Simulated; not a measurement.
## Charge state +1 of V_F in KF (Fm-3m)

Wanted: the geometry of V_F at charge +1 in KF (Fm-3m), and the states that it brings. We take a cell of 54 host atoms with 1 F taken out.

Program: an electronic-structure code. Level of theory: plane-wave PAW DFT, PBEsol; relaxation and single points of a defect supercell at fixed charge in a uniform background. Results are calculated unless marked as measured.

**1. Set-up**

The cell holds 53 atoms: 27 K and 26 F. Its edges and angles: a = 11.262 Å, b = 11.262 Å, c = 11.262 Å, α = 60.0°, β = 60.0°, γ = 60.0°. It derives from KF (space group Fm-3m). Nearest the centre at fractional (0.500, 0.500, 0.500): K28 at 2.65 Å, K32 at 2.65 Å, K44 at 2.65 Å, K34 at 2.65 Å, K50 at 2.65 Å, K46 at 2.65 Å, F12 at 3.75 Å, F24 at 3.75 Å. The cell carries charge +1.

Screening for the image-charge correction: ε∞ = 2.02, ε0 = 6.21, from a response run on this crystal (DFPT, PBEsol) at that run's own cell.

The cell's shortest repeat is 11.3 Å.

**2. Relaxation, PBEsol**

Each atom starts 0.05 Å or so off its site in a random direction: a symmetric start keeps its symmetry, and would miss off-centre moves and Jahn–Teller distortions. Forces are taken at one point at (¼, ¼, ¼). The cell holds 1 electron fewer than the neutral one, with a uniform background that keeps it neutral on the whole.

qp1.relax/input.yaml reads:

```yaml
crystal:
  lattice:
    - [0.0, 7.9632402, 7.9632402]
    - [7.9632402, 0.0, 7.9632402]
    - [7.9632402, 7.9632402, 0.0]
  atoms:
    - { symbol: K, position: [0.0, 0.0, 0.0] }
    - { symbol: F, position: [0.16666667, 0.16666667, 0.16666667] }
    - { symbol: K, position: [0.0, 0.0, 0.33333333] }
    - { symbol: F, position: [0.16666667, 0.16666667, 0.5] }
    - { symbol: K, position: [0.0, 0.0, 0.66666667] }
    - { symbol: F, position: [0.16666667, 0.16666667, 0.83333333] }
    - { symbol: K, position: [0.0, 0.33333333, 0.0] }
    - { symbol: F, position: [0.16666667, 0.5, 0.16666667] }
    - { symbol: K, position: [0.0, 0.33333333, 0.33333333] }
    - { symbol: F, position: [0.16666667, 0.5, 0.5] }
    - { symbol: K, position: [0.0, 0.33333333, 0.66666667] }
    - { symbol: F, position: [0.16666667, 0.5, 0.83333333] }
    - { symbol: K, position: [0.0, 0.66666667, 0.0] }
    - { symbol: F, position: [0.16666667, 0.83333333, 0.16666667] }
    - { symbol: K, position: [0.0, 0.66666667, 0.33333333] }
    - { symbol: F, position: [0.16666667, 0.83333333, 0.5] }
    - { symbol: K, position: [0.0, 0.66666667, 0.66666667] }
    - { symbol: F, position: [0.16666667, 0.83333333, 0.83333333] }
    - { symbol: K, position: [0.33333333, 0.0, 0.0] }
    - { symbol: F, position: [0.5, 0.16666667, 0.16666667] }
    - { symbol: K, position: [0.33333333, 0.0, 0.33333333] }
    - { symbol: F, position: [0.5, 0.16666667, 0.5] }
    - { symbol: K, position: [0.33333333, 0.0, 0.66666667] }
    - { symbol: F, position: [0.5, 0.16666667, 0.83333333] }
    - { symbol: K, position: [0.33333333, 0.33333333, 0.0] }
    - { symbol: F, position: [0.5, 0.5, 0.16666667] }
    - { symbol: K, position: [0.33333333, 0.33333333, 0.33333333] }
    - { symbol: K, position: [0.33333333, 0.33333333, 0.66666667] }
    - { symbol: F, position: [0.5, 0.5, 0.83333333] }
    - { symbol: K, position: [0.33333333, 0.66666667, 0.0] }
    - { symbol: F, position: [0.5, 0.83333333, 0.16666667] }
    - { symbol: K, position: [0.33333333, 0.66666667, 0.33333333] }
    - { symbol: F, position: [0.5, 0.83333333, 0.5] }
    - { symbol: K, position: [0.33333333, 0.66666667, 0.66666667] }
    - { symbol: F, position: [0.5, 0.83333333, 0.83333333] }
    - { symbol: K, position: [0.66666667, 0.0, 0.0] }
    - { symbol: F, position: [0.83333333, 0.16666667, 0.16666667] }
    - { symbol: K, position: [0.66666667, 0.0, 0.33333333] }
    - { symbol: F, position: [0.83333333, 0.16666667, 0.5] }
    - { symbol: K, position: [0.66666667, 0.0, 0.66666667] }
    - { symbol: F, position: [0.83333333, 0.16666667, 0.83333333] }
    - { symbol: K, position: [0.66666667, 0.33333333, 0.0] }
    - { symbol: F, position: [0.83333333, 0.5, 0.16666667] }
    - { symbol: K, position: [0.66666667, 0.33333333, 0.33333333] }
    - { symbol: F, position: [0.83333333, 0.5, 0.5] }
    - { symbol: K, position: [0.66666667, 0.33333333, 0.66666667] }
    - { symbol: F, position: [0.83333333, 0.5, 0.83333333] }
    - { symbol: K, position: [0.66666667, 0.66666667, 0.0] }
    - { symbol: F, position: [0.83333333, 0.83333333, 0.16666667] }
    - { symbol: K, position: [0.66666667, 0.66666667, 0.33333333] }
    - { symbol: F, position: [0.83333333, 0.83333333, 0.5] }
    - { symbol: K, position: [0.66666667, 0.66666667, 0.66666667] }
    - { symbol: F, position: [0.83333333, 0.83333333, 0.83333333] }
  host:
    repeats: [3, 3, 3]
    atoms:
      - { symbol: K, position: [0.0, 0.0, 0.0] }
      - { symbol: F, position: [0.5, 0.5, 0.5] }
total_charge: 1
basis:
  ecutwfc: 420
  xc_grid: 2
hamiltonian:
  xc: pbesol
  pseudopotentials: { kind: paw, paw: { folder: soft_1 }, xc_functional: pbe }
kpoints:
  mp_grid: { grid: [1, 1, 1], shift: [0.25, 0.25, 0.25] }
scf:
  occupations: { method: fixed }
  max_iter: 100
output:
  forces: true
  charged_corrections:
    epsilon: 2.02
    static_epsilon: 6.21
    defect_position: [0.5, 0.5, 0.5]
relax:
  f_tol: 0.02
  max_steps: 80
  random_displacement: { amplitude: 0.05, seed: 7425 }
checkpoint:
  write: "../qp1.relax.run"
  compress: false
  write_wavefunctions: true
  write_every: 100000
```

The run is started by

```
$ dft run input.yaml --threads 4 --pin off --max-ram 7536MiB --backend cpu --events-out ev --progress --plain --runs-dir out
```

Numbers of over 12 decimals in the logs are rounded to 6 here.

Log:

```text
[... repeated set-up lines and file paths are left out, and long positions are rounded to six places ...]
Engine: dft, x86_64-unknown-linux-gnu
Pseudopotentials: kind: paw
Pseudopotential: K, paw, valence charge 9, recommended cutoff 420 eV (normal), soft_1/K.paw
Pseudopotential: F, paw, valence charge 7, recommended cutoff 420 eV (normal), soft_1/F.paw
Functional definition: PBEsol
  exchange = pbesol_x
  correlation = pbesol_c
Crystal: 53 atoms, lattice volume = 1009.949 Å³
Basis set: ecut = 420 eV, 19795 PW (Γ), exchange–correlation on 160×160×160 points (8 copies of the dense FFT grid, shifted against one another)
Bands: 265, of which v1, the nominal top of the filled ones, is band 212 counted from 1 (211 counted from 0)
Symmetry: 1 space group operations
k-points: 1
Non-local potential: K, projectors of the file, l = 0: 3, l = 1: 2, l = 2: 2
Non-local potential: F, projectors of the file, l = 0: 2, l = 1: 2, l = 2: 1
PAW form: soft (Blöchl's): semilocal exchange-correlation on the pseudo side does not see the compensation charge
PAW frozen core: K, regenerated for the run's functional, and the local potential with it (the file was generated under x = pbe(κ = 0.804, μ = 0.219515), c = pbe(β = 0.066725))
PAW frozen core: F, regenerated for the run's functional, and the local potential with it (the file was generated under x = pbe(κ = 0.804, μ = 0.219515), c = pbe(β = 0.066725))
PAW one-centre angular grid: K, 110 points (default); XC on 64 Gauss nodes
PAW one-centre angular grid: F, 110 points (default); XC on 64 Gauss nodes
Initial density: superposition of atomic densities (chi_scale 0.1, normalization cell, long waves kept (reshape's long-wave potential 0.41 eV rms))
Initial wavefunctions: pseudopotential atomic-orbital guess
Functional: x = pbesol(κ = 0.804, μ = 0.123457), c = pbesol(β = 0.046)
SCF iter   1: F=—  HF=-61908.197741 eV  |F-HF|=—  |Δ(HF+E_count)|=         —  Δρ=2.15e-1  dr2=4.24e2  ethr=3.10e-3  ⟨swp⟩=6.0  Hψ=765  notcnv=0  defer=51
preconditioner: auto → Resta (q_TF=auto, 2.361 Å⁻¹)  ε∞=3.2  [insulator: Δε(μ)=0.029 eV  Ē_g=15.052 eV  n_scr=228 (ndim 8)  ℏωp=22.5 eV  f_vac=0.000  ε∞_Penn≈3.2]
SCF iter   2: F=—  HF=-61836.604472 eV  |F-HF|=—  |Δ(HF+E_count)|=    7.16e1  Δρ=1.14e-1  dr2=7.31e1  ethr=3.10e-3  ⟨swp⟩=4.0  Hψ=773  notcnv=0  defer=49
SCF iter   3: F=—  HF=-61818.559658 eV  |F-HF|=—  |Δ(HF+E_count)|=    1.80e1  Δρ=2.74e-2  dr2=7.02e0  ethr=3.10e-3  ⟨swp⟩=3.0  Hψ=490  notcnv=0  defer=51
SCF iter   4: F=—  HF=-61817.811088 eV  |F-HF|=—  |Δ(HF+E_count)|=   7.49e-1  Δρ=9.18e-3  dr2=8.11e-1  ethr=1.66e-3  ⟨swp⟩=2.0  Hψ=488  notcnv=0  defer=51
SCF iter   5: F=—  HF=-61817.940631 eV  |F-HF|=—  |Δ(HF+E_count)|=   1.30e-1  Δρ=6.10e-3  dr2=2.28e-1  ethr=1.91e-4  ⟨swp⟩=3.0  Hψ=397  notcnv=0  defer=51
SCF iter   6: F=—  HF=-61817.919942 eV  |F-HF|=—  |Δ(HF+E_count)|=   2.07e-2  Δρ=1.63e-3  dr2=1.98e-2  ethr=5.37e-5  ⟨swp⟩=2.0  Hψ=451  notcnv=0  defer=51
SCF iter   7: F=—  HF=-61817.932980 eV  |F-HF|=—  |Δ(HF+E_count)|=   1.30e-2  Δρ=3.73e-4  dr2=1.80e-3  ethr=4.66e-6  ⟨swp⟩=3.0  Hψ=381  notcnv=0  defer=51
SCF iter   8: F=—  HF=-61817.938270 eV  |F-HF|=—  |Δ(HF+E_count)|=   5.29e-3  Δρ=1.25e-4  dr2=2.45e-4  ethr=4.25e-7  ⟨swp⟩=3.0  Hψ=380  notcnv=0  defer=51
SCF iter   9: F=—  HF=-61817.938480 eV  |F-HF|=—  |Δ(HF+E_count)|=   2.10e-4  Δρ=9.57e-5  dr2=8.25e-5  ethr=5.78e-8  ⟨swp⟩=2.0  Hψ=441  notcnv=0  defer=51
SCF iter  10: F=-61817.938482 eV  HF=-61817.938482 eV  |F-HF|=3.25e-7  |Δ(HF+E_count)|=   2.21e-6  Δρ=3.18e-5  dr2=8.79e-6  ethr=2.36e-9  ⟨swp⟩=2.0  Hψ=885  notcnv=0
SCF 1 converged in 10 iterations: F = -61817.938482 eV  dr2 = 8.79e-6
  greatest PAW one-centre occupation: 0.987 electrons in one spin orbital (limit 2), on the K atom at site 26 (counted from 0), in its partial waves of l = 0
relax step   1: F+E_penalty+E_count = -61817.93848212 eV  Δ(F+E_penalty+E_count) = +0.000e0 eV  max|allowed force component| = 8.247e-1 eV/Å  Δτ_max = 0.0000 Å  (10 SCF iters, dr2 threshold 1.00e-5 eV, accepted)
[... the SCF cycles and remarks between the steps are left out from here to the last step ...]
relax step   2: F+E_penalty+E_count = -61818.65120679 eV  Δ(F+E_penalty+E_count) = -7.127e-1 eV  max|allowed force component| = 2.215e-1 eV/Å  Δτ_max = 0.1949 Å  (7 SCF iters, dr2 threshold 4.25e-5 eV, accepted)
relax step   3: F+E_penalty+E_count = -61818.72479521 eV  Δ(F+E_penalty+E_count) = -7.359e-2 eV  max|allowed force component| = 6.090e-3 eV/Å  Δτ_max = 0.0519 Å  (6 SCF iters, dr2 threshold 3.07e-6 eV, accepted)
iter 1 solved again at ethr=6.44e-10 eV; its pass at ethr=3.10e-3 eV (dr2=2.73e-6 eV) is discarded
SCF iter   1: F=—  HF=-61818.724709 eV  |F-HF|=—  |Δ(HF+E_count)|=         —  Δρ=1.35e-5  dr2=2.73e-6  ethr=6.44e-10  ⟨swp⟩=1.0  Hψ=705  notcnv=0  defer=48
SCF iter   2: F=—  HF=-61818.724794 eV  |F-HF|=—  |Δ(HF+E_count)|=   8.56e-5  Δρ=8.20e-6  dr2=1.32e-6  ethr=6.44e-10  ⟨swp⟩=2.0  Hψ=365  notcnv=0  defer=48
SCF iter   3: F=—  HF=-61818.724796 eV  |F-HF|=—  |Δ(HF+E_count)|=   1.54e-6  Δρ=5.25e-6  dr2=1.89e-7  ethr=3.12e-10  ⟨swp⟩=2.0  Hψ=376  notcnv=0  defer=48
SCF iter   4: F=-61818.724796 eV  HF=-61818.724796 eV  |F-HF|=6.72e-9  |Δ(HF+E_count)|=   3.76e-9  Δρ=1.51e-6  dr2=1.09e-8  ethr=2.36e-11  ⟨swp⟩=3.0  Hψ=693  notcnv=0
SCF 4 converged in 4 iterations: F = -61818.724796 eV  dr2 = 1.09e-8
relax step   4: F+E_penalty+E_count = -61818.72479582 eV  Δ(F+E_penalty+E_count) = -6.079e-7 eV  max|allowed force component| = 6.124e-3 eV/Å  Δτ_max = 0.0000 Å  (4 SCF iters, accepted)
NSCF: frozen V_eff on 1 k-points
the band table was solved once a step of the walk had ended and its energy, with any forces and stress, was formed, with the checks that follow a solve (1127 applications of the Hamiltonian). They found nothing against the state; [...]
SCF converged after 4 iterations
Free energy (F): -61818.724796 eV
Harris-Foulkes:  -61818.724796 eV  (|F-HF|=6.72e-9)
Internal energy: -61818.724796 eV  (E = F + TS)
E sigma→0 (E₀):  -61818.724796 eV
Fermi energy:    1.489868 eV
--- Per-component energies (eV) ---
  E_band       = -3303.263576
  E_kinetic    = 12030.375934
  E_local      = -29969.144488  (includes V_loc(G=0)·N_el)
  E_nonlocal   = 2635.683530
  E_hartree    = 10847.226609
  E_xc         = -5608.228360
  E_vxc        = -7010.536462  (∫ρ·V_xc dr)
  E_paw        = -25717.075666  (= ΣΔE_a)
  E_vpaw       = -2684.117610  (= ΣTr[D̂ρ^β])
  E_aug_tail   = 0.018002  (compensation charges beyond the density's cutoff)
  E_ewald      = -26041.596768
  E_core_change = 4.016412  (= ΣΔE_core)
  E_smearing   = -0.000000  (= −TS)
  E_closure    = -0.000000  (closes the sum)
  E_deformation_potential = 12.965376  (in the stress; not in F)
  Σ components = -61818.724796   (vs F -61818.724796, Δ=0.00e0)
--- Forces (eV/Å), atoms counted from 1 ---
  atom   1  K     -0.00170477     0.00190671    -0.00081140
  atom   2  F     -0.00053855     0.00043203     0.00028577
  [... 9 atoms left out ...]
  atom  12  F      0.00152419     0.00176837    -0.00158683
  [... 3 atoms left out ...]
  atom  16  F      0.00048970    -0.00010710     0.00053603
  [... 11 atoms left out ...]
  atom  28  K      0.00149608    -0.00111380    -0.00156519
  atom  29  F     -0.00124610    -0.00141791     0.00196886
  [... 1 atom left out ...]
  atom  31  F     -0.00268997    -0.00089707    -0.00082078
  atom  32  K      0.00215092    -0.00053499     0.00002856
  [... 1 atom left out ...]
  atom  34  K      0.00228554     0.00255446     0.00028214
  [... 9 atoms left out ...]
  atom  44  K     -0.00197829    -0.00007933    -0.00145986
  [... 1 atom left out ...]
  atom  46  K     -0.00150657     0.00204559    -0.00212786
  [... 3 atoms left out ...]
  atom  50  K     -0.00202505     0.00066567     0.00140350
  [... 3 atoms left out ...]
  max |Σ_I F_I| component: 1.28e-5 eV/Å
--- Charged-cell corrections in eV (Makov–Payne, q = +1.000 e, ε = 6.210) ---
  F (periodic)     = -61818.724796  (uncorrected; the corrections below are reported, never added to it)
  E_corr1          = +0.333762  (monopole, q²α_M/2εL)
  F Makov-Payne    = -61818.391034  (F + E_corr1; no measured alignment; for a localised charge, not one spread in a band: unchecked)
  no potential alignment in this run, which stands beside a crystal: run the host's input off dft write-host-input, and read the two finished runs by dft place-levels (neither reads a slab, a wire or a sheet, whose cell leaves a vacuum)
--- Band table (eV) ---
  k-point 0: bands = ["-24.6108", "-24.5919", "-24.5903", "-24.5898", [... 257 left out ...] "11.8585", "11.9573", "11.9634", "11.9635"]
--- Relaxed structure (4 steps of the walk, 4 accepted, 0 SCFs on fresh bases) ---
  F+E_penalty+E_count = -61818.72479582 eV   max|allowed force component| = 6.124e-3 eV/Å
  atoms:
    - { symbol: K, position: [-0.000395, 0.000431, -0.000439] }
    - { symbol: F, position: [0.165863, 0.166642, 0.165843] }
    [... 9 atoms left out ...]
    - { symbol: F, position: [0.173050, 0.500284, 0.826128] }
    [... 3 atoms left out ...]
    - { symbol: F, position: [0.172767, 0.827120, 0.499550] }
    [... 11 atoms left out ...]
    - { symbol: K, position: [0.321764, 0.321828, 0.677745] }
    - { symbol: F, position: [0.499564, 0.500332, 0.826547] }
    [... 1 atom left out ...]
    - { symbol: F, position: [0.499617, 0.827139, 0.172953] }
    - { symbol: K, position: [0.321393, 0.678427, 0.321378] }
    [... 1 atom left out ...]
    - { symbol: K, position: [0.321385, 0.678658, 0.677650] }
    [... 9 atoms left out ...]
    - { symbol: K, position: [0.677972, 0.322186, 0.321346] }
    [... 1 atom left out ...]
    - { symbol: K, position: [0.677882, 0.322261, 0.677861] }
    [... 3 atoms left out ...]
    - { symbol: K, position: [0.677862, 0.678656, 0.321468] }
    [... 3 atoms left out ...]
```

It took 57 s on 4 threads of Intel Xeon Platinum 8259CL at 2.50GHz (Skylake/Cascade Lake), shared host; peak memory 1.8 GiB; 3.4 min of CPU time.

The steps of the relaxation:

```
step  energy less that of the first step (eV)  largest force component (eV/Å)
   1                                   0.0000                          0.8247
   2                                  -0.7127                          0.2215
   3                                  -0.7863                          0.0061
   4                                  -0.7863                          0.0061
```

The atoms that moved most (Å, from the sites as typed, ahead of the random displacement, the mean shift of all atoms taken out):

```
atom      dx      dy      dz  length
 K50   0.002   0.000   0.185   0.185
 K32  -0.001  -0.185  -0.001   0.185
 K46   0.002   0.184   0.001   0.184
 K34   0.184  -0.002   0.001   0.184
 K28  -0.003   0.002  -0.183   0.183
 K44  -0.183   0.000   0.002   0.183
 F12  -0.054  -0.001   0.053   0.076
 F39   0.054  -0.053   0.001   0.076
```

The largest force component ends at 0.0061 eV/Å, within the tolerance of 0.02 eV/Å. The energy fell by 0.79 eV, counted from the randomly displaced start.

The atoms nearest to the centre after the run:

| atom | distance (Å) |
| --- | --- |
| K46 | 2.833 |
| K34 | 2.837 |
| K28 | 2.838 |
| K44 | 2.839 |
| K50 | 2.839 |
| K32 | 2.845 |
| F39 | 3.675 |
| F29 | 3.677 |
| F12 | 3.677 |
| F24 | 3.679 |
| F45 | 3.680 |
| F43 | 3.683 |
| F33 | 3.683 |
| F31 | 3.684 |
| F22 | 3.684 |
| F26 | 3.684 |

(Part 1 of 2 ends here.)

[Logs are printed without paths, hosts, clocks, repeated set-up lines and the standing remarks that a program may print on its own settings, such as how far it seeks lower states.]

[Hosts, paths, dates, database ids (printed as entryN), source tags and the programs' standing remarks are cut or masked in the printed files.]

[A defect's name tells the site on which it was built; relaxed atoms can leave that site.]

[For some hosts the program warned that the k-mesh of the response run may be too coarse for force constants and the static dielectric constant; such warnings are not shown here.]
